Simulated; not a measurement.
# O_i (4-fold void) in ThSiO4 (I4_1/amd), charge −2

Aim: the structure, spin and electronic states of O_i (4-fold void) in ThSiO4 (I4_1/amd) with charge −2. The model is a cell of 48 host atoms with 1 O put in.

Main program and level: unnamed code; plane-wave PAW DFT, PBEsol; relaxation and single points of a defect supercell at fixed charge in a uniform background.

### 1. Starting point

The cell holds 49 atoms: 8 Th, 8 Si and 33 O. Its edges and angles: a = 9.515 Å, b = 9.515 Å, c = 10.083 Å, α = 58.0°, β = 58.0°, γ = 64.0°. It derives from ThSiO4 (space group I4_1/amd). Nearest the centre at fractional (0.537, 0.588, 0.713): O49 at 0.00 Å, O26 at 2.00 Å, O35 at 2.00 Å, O18 at 2.01 Å, O39 at 2.01 Å, Th3 at 2.41 Å, Th6 at 2.41 Å, O47 at 2.88 Å. The cell carries charge −2.

Screening for the image-charge correction: ε∞ = (3.70, 3.70, 3.93), ε0 = (13.47, 13.47, 11.97), from a response run on this crystal (DFPT, PBEsol) at that run's own cell.

The cell's shortest repeat is 9.5 Å.

### 2. Geometry, PBEsol

Random displacements of about 0.05 Å break the site symmetry at the start, so that the relaxation can reach a distorted minimum if there is one. Forces are taken at one point at (¼, ¼, ¼). The cell holds 2 electrons more than the neutral one, with a uniform background that keeps it neutral on the whole.

File qm2.relax/input.yaml:

```yaml
crystal:
  lattice:
    - [0.0, 7.12975487, 6.30160584]
    - [7.12975487, 0.0, 6.30160584]
    - [7.12975487, 7.12975487, 0.0]
  atoms:
    - { symbol: Th, position: [0.0, 0.0, 0.5] }
    - { symbol: Th, position: [0.25, 0.25, 0.75] }
    - { symbol: Th, position: [0.5, 0.5, 0.0] }
    - { symbol: Th, position: [0.75, 0.75, 0.25] }
    - { symbol: Th, position: [0.125, 0.625, 0.375] }
    - { symbol: Th, position: [0.375, 0.875, 0.625] }
    - { symbol: Th, position: [0.625, 0.125, 0.875] }
    - { symbol: Th, position: [0.875, 0.375, 0.125] }
    - { symbol: Si, position: [0.0, 0.0, 0.0] }
    - { symbol: Si, position: [0.25, 0.25, 0.25] }
    - { symbol: Si, position: [0.5, 0.5, 0.5] }
    - { symbol: Si, position: [0.75, 0.75, 0.75] }
    - { symbol: Si, position: [0.125, 0.625, 0.875] }
    - { symbol: Si, position: [0.375, 0.875, 0.125] }
    - { symbol: Si, position: [0.625, 0.125, 0.375] }
    - { symbol: Si, position: [0.875, 0.375, 0.625] }
    - { symbol: O, position: [0.24484005, 0.42207044, 0.25515995] }
    - { symbol: O, position: [0.49484005, 0.67207044, 0.50515995] }
    - { symbol: O, position: [0.74484005, 0.92207044, 0.75515995] }
    - { symbol: O, position: [0.99484005, 0.17207044, 0.00515995] }
    - { symbol: O, position: [0.11984005, 0.79707044, 0.70292956] }
    - { symbol: O, position: [0.36984005, 0.04707044, 0.95292956] }
    - { symbol: O, position: [0.61984005, 0.29707044, 0.20292956] }
    - { symbol: O, position: [0.86984005, 0.54707044, 0.45292956] }
    - { symbol: O, position: [0.04707044, 0.36984005, 0.63015995] }
    - { symbol: O, position: [0.29707044, 0.61984005, 0.88015995] }
    - { symbol: O, position: [0.54707044, 0.86984005, 0.13015995] }
    - { symbol: O, position: [0.79707044, 0.11984005, 0.38015995] }
    - { symbol: O, position: [0.17207044, 0.99484005, 0.82792956] }
    - { symbol: O, position: [0.42207044, 0.24484005, 0.07792956] }
    - { symbol: O, position: [0.67207044, 0.49484005, 0.32792956] }
    - { symbol: O, position: [0.92207044, 0.74484005, 0.57792956] }
    - { symbol: O, position: [0.07792956, 0.25515995, 0.24484005] }
    - { symbol: O, position: [0.32792956, 0.50515995, 0.49484005] }
    - { symbol: O, position: [0.57792956, 0.75515995, 0.74484005] }
    - { symbol: O, position: [0.82792956, 0.00515995, 0.99484005] }
    - { symbol: O, position: [0.20292956, 0.88015995, 0.29707044] }
    - { symbol: O, position: [0.45292956, 0.13015995, 0.54707044] }
    - { symbol: O, position: [0.70292956, 0.38015995, 0.79707044] }
    - { symbol: O, position: [0.95292956, 0.63015995, 0.04707044] }
    - { symbol: O, position: [0.13015995, 0.45292956, 0.86984005] }
    - { symbol: O, position: [0.38015995, 0.70292956, 0.11984005] }
    - { symbol: O, position: [0.63015995, 0.95292956, 0.36984005] }
    - { symbol: O, position: [0.88015995, 0.20292956, 0.61984005] }
    - { symbol: O, position: [0.00515995, 0.82792956, 0.17207044] }
    - { symbol: O, position: [0.25515995, 0.07792956, 0.42207044] }
    - { symbol: O, position: [0.50515995, 0.32792956, 0.67207044] }
    - { symbol: O, position: [0.75515995, 0.57792956, 0.92207044] }
  supercell: [1, 1, 1]
  defects: [{ interstitial: { symbol: O, position: [0.5367, 0.5883, 0.7133] } }]
total_charge: -2
basis:
  ecutwfc: 420
  xc_grid: 2
hamiltonian:
  xc: pbesol
kpoints:
  mp_grid: { grid: [1, 1, 1], shift: [0.25, 0.25, 0.25] }
scf:
  occupations: { method: fixed }
  max_iter: 60
output:
  forces: true
  charged_corrections: { epsilon: [3.7, 3.7, 3.93], static_epsilon: [13.47, 13.47, 11.97] }
relax:
  f_tol: 0.02
  max_steps: 80
  random_displacement: { amplitude: 0.05, seed: 3083 }
checkpoint:
  write: "../qm2.relax.run"
  compress: false
  write_wavefunctions: true
  write_every: 100000
```

Launch:

```
$ dft run input.yaml --threads 4 --pin off --max-ram 7536MiB --backend cpu --events-out ev --progress --plain --runs-dir out
```

Numbers of over 12 decimals in the logs are rounded to 6 here.

Output:

```text
[... repeated set-up lines and file paths are left out, and long positions are rounded to six places ...]
Engine: dft, aarch64-unknown-linux-gnu
Pseudopotentials: kind: paw
Pseudopotential: Th, paw, valence charge 12, recommended cutoff 420 eV (normal), Th.paw
Pseudopotential: Si, paw, valence charge 4, recommended cutoff 420 eV (normal), Si.paw
Pseudopotential: O, paw, valence charge 6, recommended cutoff 420 eV (normal), O.paw
Functional definition: PBEsol
  exchange = pbesol_x
  correlation = pbesol_c
Crystal: 49 atoms, lattice volume = 640.664 Å³
Basis set: ecut = 420 eV, 12505 PW (Γ), exchange–correlation on 128×128×144 points (8 copies of the dense FFT grid, shifted against one another)
Bands: 213, of which v1, the nominal top of the filled ones, is band 164 counted from 1 (163 counted from 0)
Symmetry: 1 space group operations
k-points: 1
Non-local potential: Th, projectors of the file, l = 0: 3, l = 1: 2, l = 2: 2, l = 3: 3
Non-local potential: Si, projectors of the file, l = 0: 2, l = 1: 2, l = 2: 2
Non-local potential: O, projectors of the file, l = 0: 2, l = 1: 2, l = 2: 1
PAW form: soft (Blöchl's): semilocal exchange-correlation on the pseudo side does not see the compensation charge
PAW frozen core: Th, regenerated for the run's functional, and the local potential with it (the file was generated under x = pbe(κ = 0.804, μ = 0.219515), c = pbe(β = 0.066725))
PAW frozen core: Si, regenerated for the run's functional, and the local potential with it (the file was generated under x = pbe(κ = 0.804, μ = 0.219515), c = pbe(β = 0.066725))
PAW frozen core: O, regenerated for the run's functional, and the local potential with it (the file was generated under x = pbe(κ = 0.804, μ = 0.219515), c = pbe(β = 0.066725))
PAW one-centre angular grid: Th, 590 points (default); XC on 64 Gauss nodes
PAW one-centre angular grid: Si, 110 points (default); XC on 64 Gauss nodes
PAW one-centre angular grid: O, 110 points (default); XC on 64 Gauss nodes
Initial density: superposition of atomic densities (neutral atoms scaled as one to the charged cell's electrons: chi_scale 0, normalization atom), corrected by the library's trained network
Initial wavefunctions: pseudopotential atomic-orbital guess
Functional: x = pbesol(κ = 0.804, μ = 0.123457), c = pbesol(β = 0.046)
SCF iter   1: F=—  HF=-127982.455888 eV  |F-HF|=—  |Δ(HF+E_count)|=         —  Δρ=3.51e-2  dr2=9.69e0  ethr=1.77e-3  ⟨swp⟩=6.0  Hψ=709  notcnv=0  defer=46
preconditioner: auto → Resta (q_TF=auto, 2.440 Å⁻¹)  ε∞=5.0  [insulator: Δε(μ)=2.144 eV  Ē_g=12.909 eV  n_scr=160 (ndim 8)  ℏωp=25.9 eV  f_vac=0.032  ε∞_Penn≈5.0]
SCF iter   2: F=—  HF=-127980.479492 eV  |F-HF|=—  |Δ(HF+E_count)|=    1.98e0  Δρ=1.93e-2  dr2=1.80e0  ethr=1.77e-3  ⟨swp⟩=4.0  Hψ=333  notcnv=0  defer=44
SCF iter   3: F=—  HF=-127980.291381 eV  |F-HF|=—  |Δ(HF+E_count)|=   1.88e-1  Δρ=8.06e-3  dr2=9.63e-1  ethr=5.49e-4  ⟨swp⟩=3.0  Hψ=331  notcnv=0  defer=45
SCF iter   4: F=—  HF=-127980.160229 eV  |F-HF|=—  |Δ(HF+E_count)|=   1.31e-1  Δρ=3.53e-3  dr2=1.80e-1  ethr=2.94e-4  ⟨swp⟩=2.0  Hψ=323  notcnv=0  defer=47
SCF iter   5: F=—  HF=-127980.128523 eV  |F-HF|=—  |Δ(HF+E_count)|=   3.17e-2  Δρ=2.86e-3  dr2=6.17e-2  ethr=5.49e-5  ⟨swp⟩=3.0  Hψ=277  notcnv=0  defer=47
SCF iter   6: F=—  HF=-127980.131299 eV  |F-HF|=—  |Δ(HF+E_count)|=   2.78e-3  Δρ=1.88e-3  dr2=4.50e-2  ethr=1.88e-5  ⟨swp⟩=5.0  Hψ=396  notcnv=0  defer=47
SCF iter   7: F=—  HF=-127980.129302 eV  |F-HF|=—  |Δ(HF+E_count)|=   2.00e-3  Δρ=1.66e-3  dr2=3.52e-2  ethr=1.37e-5  ⟨swp⟩=2.0  Hψ=173  notcnv=0  defer=47
SCF iter   8: F=—  HF=-127980.126106 eV  |F-HF|=—  |Δ(HF+E_count)|=   3.20e-3  Δρ=1.07e-3  dr2=1.36e-2  ethr=1.07e-5  ⟨swp⟩=4.0  Hψ=179  notcnv=0  defer=47
SCF iter   9: F=—  HF=-127980.124611 eV  |F-HF|=—  |Δ(HF+E_count)|=   1.50e-3  Δρ=3.18e-4  dr2=1.18e-3  ethr=4.14e-6  ⟨swp⟩=3.0  Hψ=182  notcnv=0  defer=47
SCF iter  10: F=—  HF=-127980.125282 eV  |F-HF|=—  |Δ(HF+E_count)|=   6.71e-4  Δρ=5.18e-5  dr2=2.16e-5  ethr=3.61e-7  ⟨swp⟩=3.0  Hψ=221  notcnv=0  defer=47
SCF iter  11: F=-127980.125281 eV  HF=-127980.125283 eV  |F-HF|=1.99e-6  |Δ(HF+E_count)|=   1.14e-6  Δρ=1.38e-5  dr2=2.68e-6  ethr=3.05e-9  ⟨swp⟩=7.0  Hψ=657  notcnv=0
SCF 1 converged in 11 iterations: F = -127980.125281 eV  dr2 = 2.68e-6
  greatest PAW one-centre occupation: 0.980 electrons in one spin orbital (limit 2), on the Th atom at site 4 (counted from 0), in its partial waves of l = 0
relax step   1: F+E_penalty+E_count = -127980.12528078 eV  Δ(F+E_penalty+E_count) = +0.000e0 eV  max|allowed force component| = 4.167e0 eV/Å  Δτ_max = 0.0000 Å  (11 SCF iters, dr2 threshold 1.00e-5 eV, accepted)
[... the SCF cycles and remarks between the steps are left out from here to the last step ...]
relax step   2: F+E_penalty+E_count = -127984.71322281 eV  Δ(F+E_penalty+E_count) = -4.588e0 eV  max|allowed force component| = 2.471e0 eV/Å  Δτ_max = 0.1902 Å  (6 SCF iters, dr2 threshold 1.00e-4 eV, accepted)
relax step   3: F+E_penalty+E_count = -127986.65590397 eV  Δ(F+E_penalty+E_count) = -1.943e0 eV  max|allowed force component| = 1.197e0 eV/Å  Δτ_max = 0.1991 Å  (6 SCF iters, dr2 threshold 1.00e-4 eV, accepted)
relax step   4: F+E_penalty+E_count = -127987.23965001 eV  Δ(F+E_penalty+E_count) = -5.837e-1 eV  max|allowed force component| = 5.126e-1 eV/Å  Δτ_max = 0.2000 Å  (6 SCF iters, dr2 threshold 1.00e-4 eV, accepted)
relax step   5: F+E_penalty+E_count = -127987.33166900 eV  Δ(F+E_penalty+E_count) = -9.202e-2 eV  max|allowed force component| = 2.946e-1 eV/Å  Δτ_max = 0.0783 Å  (5 SCF iters, dr2 threshold 4.82e-5 eV, accepted)
relax step   6: F+E_penalty+E_count = -127987.34191936 eV  Δ(F+E_penalty+E_count) = -1.025e-2 eV  max|allowed force component| = 4.182e-2 eV/Å  Δτ_max = 0.0207 Å  (5 SCF iters, dr2 threshold 1.59e-5 eV, accepted)
relax step   7: F+E_penalty+E_count = -127987.34203617 eV  Δ(F+E_penalty+E_count) = -1.168e-4 eV  max|allowed force component| = 4.176e-2 eV/Å  Δτ_max = 0.0262 Å  (7 SCF iters, accepted)
relax step   8: F+E_penalty+E_count = -127987.34220843 eV  Δ(F+E_penalty+E_count) = -1.723e-4 eV  max|allowed force component| = 2.848e-2 eV/Å  Δτ_max = 0.0073 Å  (6 SCF iters, accepted)
SCF iter   1: F=—  HF=-127987.341746 eV  |F-HF|=—  |Δ(HF+E_count)|=         —  Δρ=2.44e-4  dr2=1.91e-4  ethr=5.66e-7  ⟨swp⟩=4.0  Hψ=429  notcnv=0  defer=47
SCF iter   2: F=—  HF=-127987.341721 eV  |F-HF|=—  |Δ(HF+E_count)|=   2.49e-5  Δρ=1.28e-4  dr2=5.11e-5  ethr=5.81e-8  ⟨swp⟩=3.0  Hψ=345  notcnv=0  defer=38
SCF iter   3: F=—  HF=-127987.342473 eV  |F-HF|=—  |Δ(HF+E_count)|=   7.52e-4  Δρ=5.27e-5  dr2=1.44e-5  ethr=1.56e-8  ⟨swp⟩=2.0  Hψ=302  notcnv=0  defer=38
SCF iter   4: F=—  HF=-127987.342470 eV  |F-HF|=—  |Δ(HF+E_count)|=   2.80e-6  Δρ=8.32e-6  dr2=4.43e-7  ethr=4.39e-9  ⟨swp⟩=2.0  Hψ=302  notcnv=0  defer=38
SCF iter   5: F=—  HF=-127987.342471 eV  |F-HF|=—  |Δ(HF+E_count)|=   1.18e-7  Δρ=4.60e-6  dr2=1.29e-7  ethr=3.05e-11  ⟨swp⟩=5.0  Hψ=710  notcnv=0
SCF iter   6: F=-127987.342471 eV  HF=-127987.342471 eV  |F-HF|=1.12e-8  |Δ(HF+E_count)|=   2.21e-9  Δρ=2.06e-6  dr2=2.55e-8  ethr=3.05e-11  ⟨swp⟩=5.0  Hψ=662  notcnv=0
SCF 9 converged in 6 iterations: F = -127987.342471 eV  dr2 = 2.55e-8
relax step   9: F+E_penalty+E_count = -127987.34247053 eV  Δ(F+E_penalty+E_count) = -2.621e-4 eV  max|allowed force component| = 4.888e-3 eV/Å  Δτ_max = 0.0036 Å  (6 SCF iters, accepted)
NSCF: frozen V_eff on 1 k-points
the band table was solved once a step of the walk had ended and its energy, with any forces and stress, was formed, with the checks that follow a solve (1034 applications of the Hamiltonian). They found nothing against the state; [...]
SCF converged after 6 iterations
Free energy (F): -127987.342471 eV
Harris-Foulkes:  -127987.342471 eV  (|F-HF|=1.12e-8)
Internal energy: -127987.342471 eV  (E = F + TS)
E sigma→0 (E₀):  -127987.342471 eV
Fermi energy:    8.789227 eV
--- Per-component energies (eV) ---
  E_band       = -311.884473
  E_kinetic    = 8055.826358
  E_local      = -15640.279485  (includes V_loc(G=0)·N_el)
  E_nonlocal   = 3066.557696
  E_hartree    = 5377.068164
  E_xc         = -5987.699402
  E_vxc        = -4955.998170  (∫ρ·V_xc dr)
  E_paw        = -104020.770138  (= ΣΔE_a)
  E_vpaw       = -1592.210710  (= ΣTr[D̂ρ^β])
  E_aug_tail   = 0.081923  (compensation charges beyond the density's cutoff)
  E_ewald      = -18840.643202
  E_core_change = 2.515615  (= ΣΔE_core)
  E_smearing   = -0.000000  (= −TS)
  E_closure    = 0.000000  (closes the sum)
  E_deformation_potential = -35.426452  (in the stress; not in F)
  Σ components = -127987.342471   (vs F -127987.342471, Δ=0.00e0)
--- Forces (eV/Å), atoms counted from 1 ---
  atom   1  Th    -0.00166752     0.00488823    -0.00045019
  atom   2  Th     0.00053086    -0.00089468    -0.00136711
  atom   3  Th    -0.00375753     0.00385449    -0.00172429
  [... 2 atoms left out ...]
  atom   6  Th    -0.00177816    -0.00129359     0.00238589
  [... 4 atoms left out ...]
  atom  11  Si    -0.00180297     0.00230456     0.00077905
  [... 6 atoms left out ...]
  atom  18  O      0.00037874    -0.00036290    -0.00035737
  [... 5 atoms left out ...]
  atom  24  O      0.00085244     0.00010113     0.00039329
  [... 1 atom left out ...]
  atom  26  O     -0.00039634     0.00154000    -0.00097574
  [... 8 atoms left out ...]
  atom  35  O     -0.00111882    -0.00206752     0.00013577
  [... 3 atoms left out ...]
  atom  39  O      0.00061682    -0.00027613    -0.00056056
  [... 7 atoms left out ...]
  atom  47  O      0.00073197    -0.00036539    -0.00078052
  [... 1 atom left out ...]
  atom  49  O      0.00345627    -0.00110765     0.00098323
  max |Σ_I F_I| component: 1.22e-4 eV/Å
--- Charged-cell corrections in eV (Makov–Payne, q = -2.000 e, ε = [13.470, 13.470, 11.970]) ---
  F (periodic)     = -127987.342471  (uncorrected; the corrections below are reported, never added to it)
  E_corr1          = +0.745047  (monopole, q²α_M/2ε̄L, of the cell on which ε is isotropic)
  F Makov-Payne    = -127986.597424  (F + E_corr1; no measured alignment; for a localised charge, not one spread in a band: unchecked)
  no potential alignment in this run, which stands beside a crystal: run the host's input off dft write-host-input, and read the two finished runs by dft place-levels (neither reads a slab, a wire or a sheet, whose cell leaves a vacuum)
--- Band table (eV) ---
  k-point 0: bands = ["-28.7952", "-28.7798", "-28.7650", "-28.7532", [... 205 left out ...] "14.0224", "14.0440", "14.0628", "14.0843"]
--- Relaxed structure (9 steps of the walk, 9 accepted, 0 SCFs on fresh bases) ---
  F+E_penalty+E_count = -127987.34247053 eV   max|allowed force component| = 4.888e-3 eV/Å
  atoms:
    - { symbol: Th, position: [0.010045, -0.001618, 0.496332] }
    - { symbol: Th, position: [0.253567, 0.245707, 0.748697] }
    - { symbol: Th, position: [0.501355, 0.511578, -0.025040] }
    [... 2 atoms left out ...]
    - { symbol: Th, position: [0.387141, 0.849214, 0.637570] }
    [... 4 atoms left out ...]
    - { symbol: Si, position: [0.496066, 0.502405, 0.493607] }
    [... 6 atoms left out ...]
    - { symbol: O, position: [0.476329, 0.695322, 0.463292] }
    [... 5 atoms left out ...]
    - { symbol: O, position: [0.869421, 0.542737, 0.458745] }
    [... 1 atom left out ...]
    - { symbol: O, position: [0.238514, 0.642018, 0.935068] }
    [... 8 atoms left out ...]
    - { symbol: O, position: [0.562023, 0.805822, 0.766596] }
    [... 3 atoms left out ...]
    - { symbol: O, position: [0.739957, 0.339179, 0.819628] }
    [... 7 atoms left out ...]
    - { symbol: O, position: [0.504130, 0.333487, 0.667975] }
    [... 1 atom left out ...]
    - { symbol: O, position: [0.526956, 0.593820, 0.721728] }
```

It took 52 s on 4 threads of Arm Neoverse V1, shared host; peak memory 1.1 GiB; 3.2 min of CPU time.

The steps of the relaxation:

| step | energy less that of the first step (eV) | largest force component (eV/Å) |
| --- | --- | --- |
| 1 | 0.0000 | 4.1671 |
| 2 | -4.5879 | 2.4714 |
| 3 | -6.5306 | 1.1969 |
| 4 | -7.1144 | 0.5126 |
| 5 | -7.2064 | 0.2946 |
| 6 | -7.2166 | 0.0418 |
| 7 | -7.2168 | 0.0418 |
| 8 | -7.2169 | 0.0285 |
| 9 | -7.2172 | 0.0049 |

The atoms that moved most (Å, from the sites as typed, ahead of the random displacement, the mean shift of all atoms taken out):

| atom | dx | dy | dz | length |
| --- | --- | --- | --- | --- |
| O26 | 0.549 | -0.029 | -0.228 | 0.595 |
| O35 | 0.515 | 0.038 | 0.220 | 0.562 |
| O18 | -0.134 | -0.434 | 0.031 | 0.455 |
| O39 | -0.132 | 0.421 | -0.024 | 0.442 |
| O40 | 0.022 | -0.227 | -0.157 | 0.277 |
| O19 | 0.019 | 0.225 | 0.152 | 0.272 |
| Th6 | -0.095 | 0.173 | -0.085 | 0.215 |
| Th3 | -0.097 | -0.172 | 0.083 | 0.214 |

The largest force component ends at 0.0049 eV/Å, within the tolerance of 0.02 eV/Å. The energy fell by 7.22 eV, counted from the randomly displaced start.

Neighbours of O49 at the end:

| atom | distance (Å) |
| --- | --- |
| Th6 | 2.138 |
| Th3 | 2.141 |
| O26 | 2.461 |
| O35 | 2.470 |
| O18 | 2.492 |
| O39 | 2.496 |
| O47 | 2.915 |
| O24 | 2.951 |

(Continued in part 2 of 2.)

[Logs are printed without paths, hosts, clocks, repeated set-up lines and the standing remarks that a program may print on its own settings, such as how far it seeks lower states.]

[Hosts, paths, dates, database ids (printed as entryN), source tags and the programs' standing remarks are cut or masked in the printed files.]

[A defect's name tells the site on which it was built; relaxed atoms can leave that site.]

[For some hosts the program warned that the k-mesh of the response run may be too coarse for force constants and the static dielectric constant; such warnings are not shown here.]
